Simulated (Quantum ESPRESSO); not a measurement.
# KCl (Fm-3m): thermal conductivity from displaced supercells

Wanted: κ(T) of KCl with its sensitivity to mesh, solver and scattering.

What experiment has found for this phase:
- thermal conductivity 7.1 W/m/K near room temperature (given in “Combining the AFLOW GIBBS and Elastic Libraries to efficiently and robustly screen thermo-mechanical properties of solids”, 2017, arXiv:1611.05714)
- thermal conductivity 7.1 W/m/K near room temperature (given in “Predicting the lattice thermal conductivity of solids by solving the Boltzmann transport equation: AFLOW - AAPL an automated, accurate and efficient framework”, 2017, arXiv:1611.05481)

Main program and level: Quantum ESPRESSO 7.5; DFT PBE, scalar-relativistic, plane waves, GBRV ultrasoft pseudopotentials.

## (1) The starting structure

It takes space group Fm-3m (No. 225, cubic). Conventional cell: a = 6.293 Å, b = 6.293 Å, c = 6.293 Å, α = 90.00°, β = 90.00°, γ = 90.00°. K has 6 Cl at 3.15 Å nearest. Nearest to Cl lie 6 K at 3.15 Å. Farther neighbours and most contacts between anions are not listed.

## (2) A first coarse run

A cheap single point shows whether the cell is a metal or an insulator and how far it is from rest; that sets the k-mesh and the occupations of what follows.

Contents of probe.in:

```
 &control
    calculation='scf',
    prefix='x',
    outdir='./tmp',
    pseudo_dir='./pseudo',
    tprnfor=.true.,
    tstress=.true.,
    verbosity='high',
 /
 &system
    ibrav=0,
    nat=2,
    ntyp=2,
    ecutwfc=40.0,
    ecutrho=240.0,
    occupations='smearing',
    smearing='gaussian',
    degauss=0.01,
 /
 &electrons
    conv_thr=1.0d-07,
    mixing_beta=0.7,
    electron_maxstep=100,
 /
ATOMIC_SPECIES
 K      39.0983  K.upf
 Cl     35.4500  Cl.upf
CELL_PARAMETERS angstrom
     0.000000000    3.146470000    3.146470000
     3.146470000    0.000000000    3.146470000
     3.146470000    3.146470000    0.000000000
ATOMIC_POSITIONS crystal
 K      0.000000000   0.000000000   0.000000000
 Cl     0.500000000   0.500000000   0.500000000
K_POINTS automatic
 6 6 6 0 0 0
```

The run is started by

```sh
> OMP_NUM_THREADS=1 mpirun -n 8 pw.x -nk 8 -in probe.in > probe.out
```

Output:

```text
Program PWSCF v.7.5

     This program is part of the open-source Quantum ESPRESSO suite
     for quantum simulation of materials; please cite
         "P. Giannozzi et al., J. Phys.:Condens. Matter 21 395502 (2009);
         "P. Giannozzi et al., J. Phys.:Condens. Matter 29 465901 (2017);
         "P. Giannozzi et al., J. Chem. Phys. 152 154105 (2020);
     in publications or presentations arising from this work. More details at

     Message from routine setup:
     using ibrav=0 with symmetry is DISCOURAGED, use correct ibrav instead

     G-vector sticks info
     --------------------
     sticks:   dense  smooth     PW     G-vecs:    dense   smooth      PW
     Sum        1159     769    241                26469    14331    2421

     Using Slab Decomposition

     bravais-lattice index     =            0
     lattice parameter (alat)  =       8.4089  a.u.
     unit-cell volume          =     420.4336 (a.u.)^3
     number of atoms/cell      =            2
     number of atomic types    =            2
     number of electrons       =        16.00
     number of Kohn-Sham states=           12
     kinetic-energy cutoff     =      40.0000  Ry
     charge density cutoff     =     240.0000  Ry
     scf convergence threshold =      1.0E-07
     mixing beta               =       0.7000
     number of iterations used =            8  plain     mixing
     Exchange-correlation=  SLA  PW   PBX  PBC
                           (   1   4   3   4   0   0   0)

     celldm(1)=   8.408867  celldm(2)=   0.000000  celldm(3)=   0.000000
     celldm(4)=   0.000000  celldm(5)=   0.000000  celldm(6)=   0.000000

     crystal axes: (cart. coord. in units of alat)
               a(1) = (   0.000000   0.707107   0.707107 )
               a(2) = (   0.707107   0.000000   0.707107 )
               a(3) = (   0.707107   0.707107   0.000000 )

     reciprocal axes: (cart. coord. in units 2 pi/alat)
               b(1) = ( -0.707107  0.707107  0.707107 )
               b(2) = (  0.707107 -0.707107  0.707107 )
               b(3) = (  0.707107  0.707107 -0.707107 )

     PseudoPot. # 1 for K  read from file:
     ./pseudo/K.upf
     Pseudo is Ultrasoft + core correction, Zval =  9.0
     Using radial grid of  841 points,  6 beta functions with:
                l(1) =   0
                l(2) =   0
                l(3) =   1
                l(4) =   1
                l(5) =   2
                l(6) =   2
     Q(r) pseudized with  6 coefficients,  rinner =    1.500   1.500   1.500
                                                       1.500   1.500

     PseudoPot. # 2 for Cl read from file:
     ./pseudo/Cl.upf
     Pseudo is Ultrasoft + core correction, Zval =  7.0
     Using radial grid of  909 points,  6 beta functions with:
                l(1) =   0
                l(2) =   0
                l(3) =   1
                l(4) =   1
                l(5) =   2
                l(6) =   2
     Q(r) pseudized with  8 coefficients,  rinner =    1.300   1.300   1.300
                                                       1.300   1.300

     atomic species   valence    mass     pseudopotential
     K                 9.00    39.09830     K ( 1.00)
     Cl                7.00    35.45000     Cl( 1.00)

     48 Sym. Ops., with inversion, found

                                    s                        frac. trans.

      isym =  1     identity

 cryst.   s( 1) = (     1          0          0      )
                  (     0          1          0      )
                  (     0          0          1      )

 cart.    s( 1) = (  1.0000000 -0.0000000  0.0000000 )
                  ( -0.0000000  1.0000000  0.0000000 )
                  ( -0.0000000  0.0000000  1.0000000 )

      isym =  2     180 deg rotation - cart. axis [0,0,1]

 cryst.   s( 2) = (     0          1         -1      )
                  (     1          0         -1      )
                  (     0          0         -1      )

 cart.    s( 2) = ( -1.0000000  0.0000000  0.0000000 )
                  (  0.0000000 -1.0000000  0.0000000 )
                  (  0.0000000 -0.0000000  1.0000000 )

      isym =  3     180 deg rotation - cart. axis [0,1,0]

 cryst.   s( 3) = (     0         -1          1      )
                  (     0         -1          0      )
                  (     1         -1          0      )

 cart.    s( 3) = ( -1.0000000 -0.0000000 -0.0000000 )
                  (  0.0000000  1.0000000 -0.0000000 )
                  (  0.0000000  0.0000000 -1.0000000 )

      isym =  4     180 deg rotation - cart. axis [1,0,0]

 cryst.   s( 4) = (    -1          0          0      )
                  (    -1          0          1      )
                  (    -1          1          0      )

 cart.    s( 4) = (  1.0000000  0.0000000 -0.0000000 )
                  ( -0.0000000 -1.0000000 -0.0000000 )
                  ( -0.0000000 -0.0000000 -1.0000000 )

      isym =  5     180 deg rotation - cart. axis [1,1,0]

 cryst.   s( 5) = (    -1          0          1      )
[...]
cart.    s( 5) = ( -0.0000000  1.0000000 -0.0000000 )
[...]
isym =  6     180 deg rotation - cart. axis [1,-1,0]

 cryst.   s( 6) = (     0         -1          0      )
[...]
cart.    s( 6) = (  0.0000000 -1.0000000 -0.0000000 )
[...]
isym =  7      90 deg rotation - cart. axis [0,0,-1]

 cryst.   s( 7) = (     0          1          0      )
[...]
cart.    s( 7) = (  0.0000000  1.0000000  0.0000000 )
[...]
isym =  8      90 deg rotation - cart. axis [0,0,1]

 cryst.   s( 8) = (     1          0         -1      )
[...]
cart.    s( 8) = ( -0.0000000 -1.0000000  0.0000000 )
[...]
isym =  9     180 deg rotation - cart. axis [1,0,1]

 cryst.   s( 9) = (    -1          1          0      )
[...]
cart.    s( 9) = (  0.0000000  0.0000000  1.0000000 )
[...]
isym = 10     180 deg rotation - cart. axis [-1,0,1]

 cryst.   s(10) = (     0          0         -1      )
[...]
cart.    s(10) = ( -0.0000000  0.0000000 -1.0000000 )
[...]
isym = 11      90 deg rotation - cart. axis [0,1,0]

 cryst.   s(11) = (     0          0          1      )
[...]
cart.    s(11) = ( -0.0000000 -0.0000000  1.0000000 )
[...]
isym = 12      90 deg rotation - cart. axis [0,-1,0]

 cryst.   s(12) = (     1         -1          0      )
[...]
1.0000   1.0000   1.0000   1.0000   1.0000   1.0000   1.0000   1.0000
     0.0000   0.0000   0.0000   0.0000

          k = 0.2357 0.0000-0.0000 (  1800 PWs)   bands (ev):

   -26.3011 -11.2647  -9.7712  -9.7712  -9.6844   0.4895   0.8294   0.8294
     6.8570   8.6228   9.9683   9.9685

     occupation numbers
     1.0000   1.0000   1.0000   1.0000   1.0000   1.0000   1.0000   1.0000
     0.0000   0.0000   0.0000   0.0000

          k = 0.3536 0.1179-0.1179 (  1804 PWs)   bands (ev):

   -26.2967 -11.3028  -9.7805  -9.7785  -9.6403   0.1958   0.6722   0.7195
     7.8409   8.4681  10.6914  10.8223

     occupation numbers
     1.0000   1.0000   1.0000   1.0000   1.0000   1.0000   1.0000   1.0000
     0.0000   0.0000   0.0000   0.0000

          k =-0.2357-0.4714 0.4714 (  1787 PWs)   bands (ev):

   -26.2932 -11.3425  -9.7933  -9.7782  -9.5882   0.0009   0.5248   0.5995
     8.5456   9.2349  11.1713  11.4624

     occupation numbers
     1.0000   1.0000   1.0000   1.0000   1.0000   1.0000   1.0000   1.0000
     0.0000   0.0000   0.0000   0.0000

          k =-0.1179-0.3536 0.3536 (  1800 PWs)   bands (ev):

   -26.2940 -11.3467  -9.8032  -9.7674  -9.5759   0.0230   0.5754   0.5841
     8.4973   9.1771  10.8178  10.9572

     occupation numbers
     1.0000   1.0000   1.0000   1.0000   1.0000   1.0000   1.0000   1.0000
     0.0000   0.0000   0.0000   0.0000

          k = 0.0000-0.2357 0.2357 (  1817 PWs)   bands (ev):

[...]
occupation numbers
[...]
k = 0.4714 0.0000-0.0000 (  1768 PWs)   bands (ev):

[...]
occupation numbers
[...]
k =-0.1179-0.5893 0.5893 (  1785 PWs)   bands (ev):

[...]
occupation numbers
[...]
k =-0.0000-0.4714 0.4714 (  1790 PWs)   bands (ev):

[...]
occupation numbers
[...]
k =-0.7071 0.0000 0.0000 (  1772 PWs)   bands (ev):

   -26.2909 -11.1193  -9.8988  -9.8125  -9.8125   0.2433   0.6761   0.6761
     7.4318   9.2391  10.9672  11.1019

     occupation numbers
     1.0000   1.0000   1.0000   1.0000   1.0000   1.0000   1.0000   1.0000
     0.0000   0.0000   0.0000   0.0000

          k =-0.2357-0.4714 0.7071 (  1806 PWs)   bands (ev):

   -26.2933 -11.2807  -9.8186  -9.7926  -9.6493   0.1463   0.5841   0.5984
     8.4164   8.7259  10.7929  11.5530

     occupation numbers
     1.0000   1.0000   1.0000   1.0000   1.0000   1.0000   1.0000   1.0000
     0.0000   0.0000   0.0000   0.0000

          k =-0.1179-0.3536 0.5893 (  1792 PWs)   bands (ev):

   -26.2916 -11.2680  -9.8339  -9.8154  -9.6430   0.1881   0.4618   0.5451
     8.8489   9.0897  10.6242  10.9075

     occupation numbers
     1.0000   1.0000   1.0000   1.0000   1.0000   1.0000   1.0000   1.0000
     0.0000   0.0000   0.0000   0.0000

          k =-0.7071 0.2357 0.0000 (  1786 PWs)   bands (ev):

   -26.2908 -11.1928  -9.8770  -9.8341  -9.7032   0.3287   0.4767   0.5416
     8.1532   9.8201   9.9655  11.0548

     occupation numbers
     1.0000   1.0000   1.0000   1.0000   1.0000   1.0000   1.0000   1.0000
     0.0000   0.0000   0.0000   0.0000

     the Fermi energy is     2.7689 ev

!    total energy              =     -90.56874138 Ry
     estimated scf accuracy    <          1.0E-08 Ry
     smearing contrib. (-TS)   =      -0.00000000 Ry
     internal energy E=F+TS    =     -90.56874138 Ry

     The total energy is F=E-TS. E is the sum of the following terms:
     one-electron contribution =     -30.29109504 Ry
     hartree contribution      =      19.99063447 Ry
     xc contribution           =     -18.60140075 Ry
     ewald contribution        =     -61.66688006 Ry

     convergence has been achieved in   7 iterations

     negative rho (up, down):  1.455E-02 0.000E+00

     Forces acting on atoms (cartesian axes, Ry/au):

     atom    1 type  1   force =     0.00000000    0.00000000   -0.00000000
     atom    2 type  2   force =     0.00000000    0.00000000   -0.00000000
     The non-local contrib.  to forces
     atom    1 type  1   force =     0.00000000    0.00000000    0.00000000
     atom    2 type  2   force =     0.00000000   -0.00000000    0.00000000
     The ionic contribution  to forces
     atom    1 type  1   force =     0.00000000    0.00000000    0.00000000
     atom    2 type  2   force =     0.00000000   -0.00000000    0.00000000
     The local contribution  to forces
     atom    1 type  1   force =     0.00000000    0.00000000   -0.00000000
     atom    2 type  2   force =    -0.00000000   -0.00000000   -0.00000000
     The core correction contribution to forces
     atom    1 type  1   force =     0.00000000   -0.00000000    0.00000000
     atom    2 type  2   force =    -0.00000000    0.00000000   -0.00000000
     The Hubbard contrib.    to forces
     atom    1 type  1   force =     0.00000000    0.00000000    0.00000000
     atom    2 type  2   force =     0.00000000    0.00000000    0.00000000
     The SCF correction term to forces
     atom    1 type  1   force =     0.00000000   -0.00000000   -0.00000000
     atom    2 type  2   force =     0.00000000   -0.00000000   -0.00000000

     Total force =     0.000000     Total SCF correction =     0.000000

     Computing stress (Cartesian axis) and pressure

     negative rho (up, down):  1.455E-02 0.000E+00
          total   stress  (Ry/bohr**3)                   (kbar)     P=        1.07
   0.00000725  -0.00000000  -0.00000000            1.07       -0.00       -0.00
  -0.00000000   0.00000725  -0.00000000           -0.00        1.07       -0.00
  -0.00000000  -0.00000000   0.00000725           -0.00       -0.00        1.07

     kinetic stress (kbar)   6949.09     -0.00      0.00
                               -0.00   6949.09      0.00
                                0.00      0.00   6949.09

     local   stress (kbar)  -5097.04     -0.00      0.00
                               -0.00  -5097.04      0.00
                                0.00      0.00  -5097.04

     nonloc. stress (kbar)   4816.59      0.00      0.00
                                0.00   4816.59      0.00
                                0.00      0.00   4816.59

     hartree stress (kbar)   2331.50      0.00      0.00
                                0.00   2331.50      0.00
                                0.00      0.00   2331.50

     exc-cor stress (kbar)   -346.87     -0.00      0.00
                               -0.00   -346.87     -0.00
                                0.00     -0.00   -346.87

     corecor stress (kbar)  -1460.02     -0.00     -0.00
                               -0.00  -1460.02     -0.00
                               -0.00     -0.00  -1460.02

     ewald   stress (kbar)  -7192.19      0.00      0.00
                                0.00  -7192.19      0.00
                                0.00      0.00  -7192.19

     hubbard stress (kbar)      0.00      0.00      0.00
                                0.00      0.00      0.00
                                0.00      0.00      0.00

     DFT-D   stress (kbar)      0.00      0.00      0.00
[...]
XDM     stress (kbar)      0.00      0.00      0.00
[...]
dft-nl  stress (kbar)      0.00      0.00      0.00
                                0.00      0.00      0.00
                                0.00      0.00      0.00

     TS-vdW  stress (kbar)      0.00      0.00      0.00
                                0.00      0.00      0.00
                                0.00      0.00      0.00

     MDB     stress (kbar)      0.00      0.00      0.00
                                0.00      0.00      0.00
                                0.00      0.00      0.00

     3D-RISM stress (kbar)      0.00      0.00      0.00
                                0.00      0.00      0.00
                                0.00      0.00      0.00

     Writing all to output data dir ./tmp/x.save/ :
     XML data file, charge density, pseudopotentials, collected wavefunctions

   JOB DONE.
```

Elapsed: 3 s, on 8 MPI ranks of Arm Neoverse V1, shared host; 23 s of CPU time.

Numbers from this step:

```yaml
volume_per_atom: 31.15 Å³
pressure: 0.1070 GPa
gap_on_the_k_mesh: 5.188 eV
```

The start is under 0.11 GPa at this level and looks like an insulator or semiconductor on this mesh.

[end of part 1 of 5]

[Logs are printed without paths, hosts, clocks, repeated set-up lines and the standing remarks that a program may print on its own settings, such as how far it seeks lower states.]

[Hosts, paths, dates, database ids (printed as entryN), source tags and the programs' standing remarks are cut or masked in the printed files.]

[A step with changed settings may run another functional than the one named; its input shows which.]

[Of the runs on displaced cells, only some may be shown.]
